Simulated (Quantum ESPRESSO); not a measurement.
# Carriers in PbS (Galena), part 3 of 4

How do electrons and holes move in PbS (Galena)? Find the band edges, their curvature and the transport coefficients against doping.

Quantum ESPRESSO 7.5; DFT PBE, scalar-relativistic, plane waves, PseudoDojo norm-conserving pseudopotentials, table sr-pbe-0.4.1-standard.

So far, gap on the ground-state mesh (eV): step 2 (a first look on a coarse mesh) 0.371; step 3 (ground state) 0.369.

The database entry behind the starting cell differs from later determinations by our own check (about 0.1 % short), so it need not match the best structure at ambient conditions.

### 4. Bands over the whole zone

Transport needs the bands over the whole zone. They are solved at fixed density on 20×20×20 points, with empty bands.

Input file nscf.in:

```
&CONTROL
  verbosity = 'high'
  calculation = 'nscf'
  prefix      = 'x'
  outdir      = './tmp'
  pseudo_dir  = './pseudo'
/
&SYSTEM
  nbnd = 18
  ibrav       = 0
  nat         = 2
  ntyp        = 2
  ecutwfc     = 62.0
  occupations = 'fixed'
/
&ELECTRONS
  diago_full_acc = .true.
  diago_thr_init = 1.0d-9
  conv_thr         = 1.0d-12
  mixing_beta      = 0.7
  electron_maxstep = 100
/
ATOMIC_SPECIES
 Pb    207.2000  Pb.upf
 S      32.0600  S.upf
CELL_PARAMETERS angstrom
     0.000000000    2.965750000    2.965750000
     2.965750000    0.000000000    2.965750000
     2.965750000    2.965750000    0.000000000
ATOMIC_POSITIONS crystal
 Pb     0.000000000   0.000000000   0.000000000
 S      0.500000000   0.500000000   0.500000000
K_POINTS automatic
 20 20 20 0 0 0
```

On the command line:

```sh
> OMP_NUM_THREADS=1 mpirun -n 4 pw.x -nk 4 -in nscf.in > nscf.out
```

What it wrote:

```text
[banner, memory and clock lines left out]
Program PWSCF v.7.5

     Atomic positions and unit cell read from directory:
     ./tmp/x.save/

     Message from routine setup:
     using ibrav=0 with symmetry is DISCOURAGED, use correct ibrav instead

     G-vector sticks info

     bravais-lattice index     =            0
     lattice parameter (alat)  =       7.9259  a.u.
     unit-cell volume          =     352.0710 (a.u.)^3
     number of atoms/cell      =            2
     number of atomic types    =            2
     number of electrons       =        20.00
     number of Kohn-Sham states=           18
     kinetic-energy cutoff     =      62.0000  Ry
     charge density cutoff     =     248.0000  Ry
     Exchange-correlation= PBE
                           (   1   4   3   4   0   0   0)

     celldm(1)=   7.925897  celldm(2)=   0.000000  celldm(3)=   0.000000
     celldm(4)=   0.000000  celldm(5)=   0.000000  celldm(6)=   0.000000

     crystal axes: (cart. coord. in units of alat)
               a(1) = (   0.000000   0.707107   0.707107 )
               a(2) = (   0.707107   0.000000   0.707107 )
               a(3) = (   0.707107   0.707107   0.000000 )

     reciprocal axes: (cart. coord. in units 2 pi/alat)
               b(1) = ( -0.707107  0.707107  0.707107 )
               b(2) = (  0.707107 -0.707107  0.707107 )
               b(3) = (  0.707107  0.707107 -0.707107 )

     PseudoPot. # 1 for Pb read from file:
     ./pseudo/Pb.upf
     Pseudo is Norm-conserving + core correction, Zval = 14.0
     Using radial grid of 1678 points,  6 beta functions with:
                l(1) =   0
                l(2) =   0
                l(3) =   1
                l(4) =   1
                l(5) =   2
                l(6) =   2

     PseudoPot. # 2 for S  read from file:
     ./pseudo/S.upf
     Pseudo is Norm-conserving + core correction, Zval =  6.0
     Using radial grid of 1146 points,  6 beta functions with:
                l(1) =   0
                l(2) =   0
                l(3) =   1
                l(4) =   1
                l(5) =   2
                l(6) =   2

     atomic species   valence    mass     pseudopotential
     Pb               14.00   207.20000     Pb( 1.00)
     S                 6.00    32.06000     S ( 1.00)

     48 Sym. Ops., with inversion, found

   Cartesian axes

     site n.     atom                  positions (alat units)
         1        Pb     tau(   1) = (   0.0000000   0.0000000   0.0000000  )
         2        S      tau(   2) = (   0.7071068   0.7071068   0.7071068  )

   Crystallographic axes

     site n.     atom                  positions (cryst. coord.)
         1        Pb     tau(   1) = (  0.0000000  0.0000000  0.0000000  )
         2        S      tau(   2) = (  0.5000000  0.5000000  0.5000000  )

     number of k points=   256
                       cart. coord. in units 2pi/alat
        k(    1) = (   0.0000000   0.0000000   0.0000000), wk =   0.0002500
        k(    2) = (   0.0353553   0.0353553  -0.0353553), wk =   0.0020000
        k(    3) = (   0.0707107   0.0707107  -0.0707107), wk =   0.0020000
        k(    4) = (   0.1060660   0.1060660  -0.1060660), wk =   0.0020000
        k(    5) = (   0.1414214   0.1414214  -0.1414214), wk =   0.0020000
        k(    6) = (   0.1767767   0.1767767  -0.1767767), wk =   0.0020000
        [...]

                       cryst. coord.
        k(    1) = (   0.0000000   0.0000000   0.0000000), wk =   0.0002500
        k(    2) = (  -0.0000000  -0.0000000   0.0500000), wk =   0.0020000
        k(    3) = (  -0.0000000  -0.0000000   0.1000000), wk =   0.0020000
        k(    4) = (   0.0000000   0.0000000   0.1500000), wk =   0.0020000
        k(    5) = (  -0.0000000  -0.0000000   0.2000000), wk =   0.0020000
        k(    6) = (   0.0000000   0.0000000   0.2500000), wk =   0.0020000
        [...]

     Dense  grid:    23289 G-vectors     FFT dimensions: (  40,  40,  40)

     Dynamical RAM for                 wfc:       0.80 MB

     Dynamical RAM for     wfc (w. buffer):       0.80 MB

     Dynamical RAM for           str. fact:       0.71 MB

     Dynamical RAM for           local pot:       0.00 MB

     Dynamical RAM for          nlocal pot:       1.59 MB

     Dynamical RAM for                qrad:       2.53 MB

     Dynamical RAM for          rho,v,vnew:       2.53 MB

     Dynamical RAM for           G-vectors:       1.51 MB

     Dynamical RAM for          h,s,v(r/c):       0.06 MB

     Dynamical RAM for          <psi|beta>:       0.01 MB

     Dynamical RAM for                 psi:       1.59 MB

     Dynamical RAM for                hpsi:       1.59 MB

     Dynamical RAM for      wfcinit/wfcrot:       1.60 MB

     The potential is recalculated from file :
     ./tmp/x.save/charge-density

     Starting wfcs are   13 randomized atomic wfcs +    5 random wfcs

     Band Structure Calculation
     Davidson diagonalization with overlap

     Computing kpt #:     1  of    64 on this pool

     Computing kpt #:     2  of    64 on this pool

     Computing kpt #:     3  of    64 on this pool

     Computing kpt #:     4  of    64 on this pool

     Computing kpt #:     5  of    64 on this pool

     Computing kpt #:     6  of    64 on this pool

     Computing kpt #:     7  of    64 on this pool

     Computing kpt #:     8  of    64 on this pool

     Computing kpt #:     9  of    64 on this pool

     Computing kpt #:    10  of    64 on this pool

     Computing kpt #:    11  of    64 on this pool

     Computing kpt #:    12  of    64 on this pool

     Computing kpt #:    13  of    64 on this pool

     Computing kpt #:    14  of    64 on this pool

     Computing kpt #:    15  of    64 on this pool

     Computing kpt #:    16  of    64 on this pool

[...]
Computing kpt #:    57  of    64 on this pool

     Computing kpt #:    58  of    64 on this pool

     Computing kpt #:    59  of    64 on this pool

     Computing kpt #:    60  of    64 on this pool

     Computing kpt #:    61  of    64 on this pool

     Computing kpt #:    62  of    64 on this pool

     Computing kpt #:    63  of    64 on this pool

     Computing kpt #:    64  of    64 on this pool

     ethr =  1.00E-09,  avg # of iterations = 31.2

     End of band structure calculation

          k = 0.0000 0.0000 0.0000 (  2891 PWs)   bands (ev):

    -8.0994  -8.0994  -8.0994  -8.0812  -8.0812  -4.8873   2.6678   6.5463
     6.5463   6.5463  13.9177  13.9177  13.9177  15.4188  15.4188  15.4188
    17.4854  17.7717

          k = 0.0354 0.0354-0.0354 (  2876 PWs)   bands (ev):

    -8.0992  -8.0986  -8.0986  -8.0816  -8.0816  -4.8657   2.5884   6.5529
     6.5529   6.6070  13.6400  13.7564  13.7564  15.4355  15.4917  15.4917
    17.7196  17.9546

          k = 0.0707 0.0707-0.0707 (  2861 PWs)   bands (ev):

    -8.0989  -8.0969  -8.0969  -8.0822  -8.0822  -4.8016   2.3675   6.5725
     6.5725   6.7725  13.0364  13.3669  13.3669  15.4170  15.6725  15.6725
    18.2982  18.4455

          k = 0.1061 0.1061-0.1061 (  2872 PWs)   bands (ev):

    -8.0984  -8.0961  -8.0961  -8.0814  -8.0814  -4.6970   2.0439   6.6048
     6.6048   7.0054  12.3532  12.8854  12.8854  15.3947  15.9277  15.9277
    19.0270  19.1382

     [... levels at further points cut ...]
          k =-0.7071 0.3536 0.0000 (  2936 PWs)   bands (ev):

    -8.1921  -8.0829  -8.0829  -8.0798  -8.0384  -3.1739   0.7592   4.2839
     4.2839   7.6847  10.8927  13.3858  13.3858  16.8737  16.8737  20.6633
    20.8132  21.4910

     highest occupied, lowest unoccupied level (ev):     8.7074    9.0765

     XML data file, pseudopotentials, collected wavefunctions
```

The job ended after 27 s (4 MPI ranks of Arm Neoverse V2, shared host; peak memory 0.08 GiB).

This step gave:

```yaml
gap_on_the_band_mesh: 0.3691 eV
```

### 5. Effective masses

Central differences along 13 directions give the curvature at each extremum. Two step lengths are used, which the caption names.

bands.in, as its differences from nscf.in of step 4:

```diff
@@ -2,3 +2,3 @@
   verbosity = 'high'
-  calculation = 'nscf'
+  calculation = 'bands'
   prefix      = 'x'
@@ -32,3 +32,12 @@
  S      0.500000000   0.500000000   0.500000000
-K_POINTS automatic
- 20 20 20 0 0 0
+K_POINTS crystal
+ 106
+   0.000000000  0.000000000 -0.500000000 1
+   0.000000000  0.018880551 -0.481119449 1
+   0.018880551  0.000000000 -0.481119449 1
+   0.018880551  0.018880551 -0.500000000 1
+   0.013350566  0.013350566 -0.473298869 1
+  -0.013350566  0.013350566 -0.500000000 1
+   0.013350566  0.026701131 -0.486649434 1
+  -0.013350566  0.000000000 -0.486649434 1
+      [... 98 more points cut here ...]
```

On the command line:

```sh
> OMP_NUM_THREADS=1 mpirun -n 4 pw.x -nk 4 -in bands.in > bands.out
```

What it wrote:

```text
[banner, memory and clock lines left out]
Program PWSCF v.7.5

     Atomic positions and unit cell read from directory:
     ./tmp/x.save/

     Message from routine setup:
     using ibrav=0 with symmetry is DISCOURAGED, use correct ibrav instead

     G-vector sticks info

     bravais-lattice index     =            0
     lattice parameter (alat)  =       7.9259  a.u.
     unit-cell volume          =     352.0710 (a.u.)^3
     number of atoms/cell      =            2
     number of atomic types    =            2
     number of electrons       =        20.00
     number of Kohn-Sham states=           18
     kinetic-energy cutoff     =      62.0000  Ry
     charge density cutoff     =     248.0000  Ry
     Exchange-correlation= PBE
                           (   1   4   3   4   0   0   0)

     celldm(1)=   7.925897  celldm(2)=   0.000000  celldm(3)=   0.000000
     celldm(4)=   0.000000  celldm(5)=   0.000000  celldm(6)=   0.000000

     crystal axes: (cart. coord. in units of alat)
               a(1) = (   0.000000   0.707107   0.707107 )
               a(2) = (   0.707107   0.000000   0.707107 )
               a(3) = (   0.707107   0.707107   0.000000 )

     reciprocal axes: (cart. coord. in units 2 pi/alat)
               b(1) = ( -0.707107  0.707107  0.707107 )
               b(2) = (  0.707107 -0.707107  0.707107 )
               b(3) = (  0.707107  0.707107 -0.707107 )

     PseudoPot. # 1 for Pb read from file:
     ./pseudo/Pb.upf
     Pseudo is Norm-conserving + core correction, Zval = 14.0
     Using radial grid of 1678 points,  6 beta functions with:
                l(1) =   0
                l(2) =   0
                l(3) =   1
                l(4) =   1
                l(5) =   2
                l(6) =   2

     PseudoPot. # 2 for S  read from file:
     ./pseudo/S.upf
     Pseudo is Norm-conserving + core correction, Zval =  6.0
     Using radial grid of 1146 points,  6 beta functions with:
                l(1) =   0
                l(2) =   0
                l(3) =   1
                l(4) =   1
                l(5) =   2
                l(6) =   2

     atomic species   valence    mass     pseudopotential
     Pb               14.00   207.20000     Pb( 1.00)
     S                 6.00    32.06000     S ( 1.00)

     48 Sym. Ops., with inversion, found

   Cartesian axes

     site n.     atom                  positions (alat units)
         1        Pb     tau(   1) = (   0.0000000   0.0000000   0.0000000  )
         2        S      tau(   2) = (   0.7071068   0.7071068   0.7071068  )

   Crystallographic axes

     site n.     atom                  positions (cryst. coord.)
         1        Pb     tau(   1) = (  0.0000000  0.0000000  0.0000000  )
         2        S      tau(   2) = (  0.5000000  0.5000000  0.5000000  )

     number of k points=   106
                       cart. coord. in units 2pi/alat
        k(    1) = (  -0.3535534  -0.3535534   0.3535534), wk =   0.0188679
        k(    2) = (  -0.3268523  -0.3535534   0.3535534), wk =   0.0188679
        k(    3) = (  -0.3535534  -0.3268523   0.3535534), wk =   0.0188679
        k(    4) = (  -0.3535534  -0.3535534   0.3802545), wk =   0.0188679
        k(    5) = (  -0.3346728  -0.3346728   0.3535534), wk =   0.0188679
        k(    6) = (  -0.3346728  -0.3724339   0.3535534), wk =   0.0188679
        [...]

                       cryst. coord.
        k(    1) = (  -0.0000000  -0.0000000  -0.5000000), wk =   0.0188679
        k(    2) = (  -0.0000000   0.0188806  -0.4811194), wk =   0.0188679
        k(    3) = (   0.0188806  -0.0000000  -0.4811194), wk =   0.0188679
        k(    4) = (   0.0188806   0.0188806  -0.5000000), wk =   0.0188679
        k(    5) = (   0.0133506   0.0133506  -0.4732989), wk =   0.0188679
        k(    6) = (  -0.0133506   0.0133506  -0.5000000), wk =   0.0188679
        [...]

     Dense  grid:    23289 G-vectors     FFT dimensions: (  40,  40,  40)

     Dynamical RAM for                 wfc:       0.80 MB

     Dynamical RAM for     wfc (w. buffer):       0.80 MB

     Dynamical RAM for           str. fact:       0.71 MB

     Dynamical RAM for           local pot:       0.00 MB

     Dynamical RAM for          nlocal pot:       1.59 MB

     Dynamical RAM for                qrad:       2.53 MB

     Dynamical RAM for          rho,v,vnew:       2.53 MB

     Dynamical RAM for           G-vectors:       1.51 MB

     Dynamical RAM for          h,s,v(r/c):       0.06 MB

     Dynamical RAM for          <psi|beta>:       0.01 MB

     Dynamical RAM for                 psi:       1.59 MB

     Dynamical RAM for                hpsi:       1.59 MB

     Dynamical RAM for      wfcinit/wfcrot:       1.60 MB

     The potential is recalculated from file :
     ./tmp/x.save/charge-density

     Starting wfcs are   13 randomized atomic wfcs +    5 random wfcs

     Band Structure Calculation
     Davidson diagonalization with overlap

     Computing kpt #:     1  of    27 on this pool

     Computing kpt #:     2  of    27 on this pool

     Computing kpt #:     3  of    27 on this pool

     Computing kpt #:     4  of    27 on this pool

     Computing kpt #:     5  of    27 on this pool

     Computing kpt #:     6  of    27 on this pool

     Computing kpt #:     7  of    27 on this pool

     Computing kpt #:     8  of    27 on this pool

     Computing kpt #:     9  of    27 on this pool

     Computing kpt #:    10  of    27 on this pool

     Computing kpt #:    11  of    27 on this pool

     Computing kpt #:    12  of    27 on this pool

     Computing kpt #:    13  of    27 on this pool

     Computing kpt #:    14  of    27 on this pool

     Computing kpt #:    15  of    27 on this pool

     Computing kpt #:    16  of    27 on this pool

[...]
Computing kpt #:    20  of    27 on this pool

     Computing kpt #:    21  of    27 on this pool

     Computing kpt #:    22  of    27 on this pool

     Computing kpt #:    23  of    27 on this pool

     Computing kpt #:    24  of    27 on this pool

     Computing kpt #:    25  of    27 on this pool

     Computing kpt #:    26  of    27 on this pool

     Computing kpt #:    27  of    27 on this pool

     ethr =  1.00E-09,  avg # of iterations = 41.9

     End of band structure calculation

          k =-0.3536-0.3536 0.3536 (  2914 PWs)   bands (ev):

    -8.1157  -8.1157  -8.0963  -8.0498  -8.0498  -3.6455  -0.1414   6.9300
     6.9300   8.7074   9.0765  10.6677  10.6677  17.3789  18.8526  18.8526
    19.2837  21.2567

          k =-0.3269-0.3536 0.3536 (  2907 PWs)   bands (ev):

    -8.1159  -8.1155  -8.0962  -8.0500  -8.0500  -3.6465  -0.1335   6.8957
     6.9282   8.6633   9.1149  10.6739  10.7200  17.3480  18.8066  18.8773
    19.2791  21.2824

          k =-0.3536-0.3269 0.3536 (  2907 PWs)   bands (ev):

    -8.1159  -8.1155  -8.0962  -8.0500  -8.0500  -3.6465  -0.1335   6.8957
     6.9282   8.6633   9.1149  10.6739  10.7200  17.3480  18.8066  18.8773
    19.2791  21.2824

          k =-0.3536-0.3536 0.3803 (  2907 PWs)   bands (ev):

    -8.1159  -8.1155  -8.0962  -8.0500  -8.0500  -3.6465  -0.1335   6.8957
     6.9282   8.6633   9.1149  10.6739  10.7200  17.3480  18.8066  18.8773
    19.2791  21.2824

     [... levels at further points cut ...]
          k =-0.3227-0.3844 0.3227 (  2904 PWs)   bands (ev):

    -8.1173  -8.1145  -8.0957  -8.0515  -8.0497  -3.6386  -0.1190   6.8034
     6.8790   8.5266   9.2250  10.7467  10.8563  17.2758  18.8375  18.8705
    19.2113  21.2602

     XML data file, pseudopotentials, collected wavefunctions
```

The job ended after 14 s (4 MPI ranks; peak memory 0.08 GiB).

This step gave:

```yaml
gap: 0.3691 eV
least_direct_gap_at_the_extrema: 0.3691 eV
```

Principal masses from central differences at 0.008 and 0.03 1/Å; none where several bands meet, where no mass tensor could be fitted or where the gap at the point is too small for a parabola; 0.04 and 0.08 1/Å away from Γ, extrapolated to zero step, since the plane-wave count jumps with k. Band extrema:

```csv
band,point,k1,k2,k3,valleys in the zone,degeneracy,E - E_VBM (eV),direct gap there (eV),m1 (m_e),m2 (m_e),m3 (m_e),DOS mass of one valley (m_e),conductivity mass (m_e),non-parabolicity (1/eV)
conduction,L,0,0,0.5,4,1,0.3691,0.3691,0.126,0.157,0.157,0.146,0.145,-
valence,L,0,0,0.5,4,1,0,0.3691,0.119,0.119,0.146,0.127,0.127,1.2
```

Cartesian directions of the cell. Directional masses, by row:

```csv
band,point,branch from the edge,offset from the edge (eV),m along 100 (m_e),m along 010 (m_e),m along 001 (m_e),m along 110 (m_e),m along 101 (m_e),m along 011 (m_e),m along 111 (m_e)
conduction,L,1,0,0.149,0.149,0.149,0.135,0.156,0.156,0.152
valence,L,1,0,0.129,0.129,0.129,0.136,0.118,0.118,0.12
```

Band alignment, in eV, zero at the valence-band maximum:

```csv
,energy (eV)
conduction L,0.37
valence L,0.00
```

The refined gap is 0.369 eV, within a few meV of the value on the ground-state mesh. Spin–orbit coupling is left out, and with these heavy atoms it can move the edges and change the masses.

[end of part 3 of 4]

[Launcher and loader lines and one remark on files are left out of these logs.]

[Logs are printed without paths, hosts, clocks, repeated set-up lines and the standing remarks that a program may print on its own settings, such as how far it seeks lower states.]

[Hosts, paths, dates, database ids (printed as entryN), source tags and the programs' standing remarks are cut or masked in the printed files.]
